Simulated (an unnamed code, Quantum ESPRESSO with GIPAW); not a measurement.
# Y2CN2O2: reducing one 13C shielding tensor by hand

A GIPAW calculation (PBEsol, plane-wave PAW, Quantum ESPRESSO with GIPAW in a patched development version; no macroscopic shape term) gives this shielding tensor, in ppm and Cartesian axes, for one C site of Y2CN2O2 (atom 7; CN2; site symmetry -3m):

```
    -83.13        0.00        0.00
      0.00      -83.13        0.00
      0.00        0.00      251.95
```

The cell is the P-3m1 form of a database entry, atoms relaxed, static and at 0 K.

Shifts follow from reference lines fitted to measured solids with this functional and these files. 13C: δ = (162.2 − σ), zero at TMS, fitted to 6 measured values, from C, KHCO3, Li2CO3, MgCO3, Na2CO3 and SiC, with a scatter of 0.77 ppm r.m.s., on σ without the shape term. Kinds of site that fitted badly were split off after the misses were seen, so the scatter is that of the points kept.

**Task.** Find the isotropic shielding, the principal values, span and skew, and the reduced anisotropy and asymmetry, and turn them into shifts.

1. The isotropic value is a third of the trace: (-83.13 − 83.13 + 251.95) / 3 = 28.6 ppm.

2. Line positions depend to first order on the symmetric part alone, (σ + σᵀ)/2, which here differs from the tensor by rounding at most. Less the isotropic value it is

```
   -111.69        0.00        0.00
      0.00     -111.69        0.00
      0.00        0.00      223.39
```

3. For this traceless matrix D, let p = tr(D²)/6 = 12475 and q = det(D)/2 = 1393419. With φ = arccos(q / p^(3/2)) / 3 = 0.00°, the eigenvalues are 2√p cos(φ + 120°·m): 223.4, -111.7 and -111.7. So σ11 = -83.1, σ22 = -83.1 and σ33 = 251.9 ppm.

4. Span Ω = σ33 − σ11 = 335.1 ppm. Skew κ = 3(σ_iso − σ22)/Ω = 1.00.

5. In the Haeberlen order, zz is the value farthest from σ_iso (251.9), yy the nearest (-83.1). The reduced anisotropy is σ_zz − σ_iso = 223.4 ppm and η = (σ_yy − σ_xx)/(σ_zz − σ_iso) = 0.00. η = 0 and κ = ±1 follow from the axis through the site.

6. On the shift scale δ = (162.2 − σ): δ_iso = 133.7 ppm, δ11 = 245.4, δ22 = 245.4, δ33 = -89.7 ppm. From the shielding alone, a static powder pattern of a rigid site has its edges at δ11 and δ33 and its peak at δ22. The line's scatter, 0.77 ppm, is the least error to expect on δ_iso.

Wall times in the study that this comes from, which may hold more runs than are used here (PBEsol, Y2CN2O2, 7 atoms, k-mesh 6×6×3, cutoff 55 Ry), all on 4 MPI ranks of Arm Neoverse V1, shared host:

| program | run | wall time |
| --- | --- | --- |
| Quantum ESPRESSO's pw.x | SCF | 36 s |
| Quantum ESPRESSO's gipaw.x | NMR shieldings | 6 min |

Each time is that of one step. Some steps read the files of earlier runs, which need not all be listed here.

[Banner, clock, file and message-heading lines were taken out of the pw.x and gipaw.x logs.]

[Logs are printed without paths, hosts, clocks, repeated set-up lines and the standing remarks that a program may print on its own settings, such as how far it seeks lower states.]

[Hosts, paths, dates, database ids (printed as entryN), source tags and the programs' standing remarks are cut or masked in the printed files.]

[This study's Quantum ESPRESSO runs used a patched development version (8.0dev).]
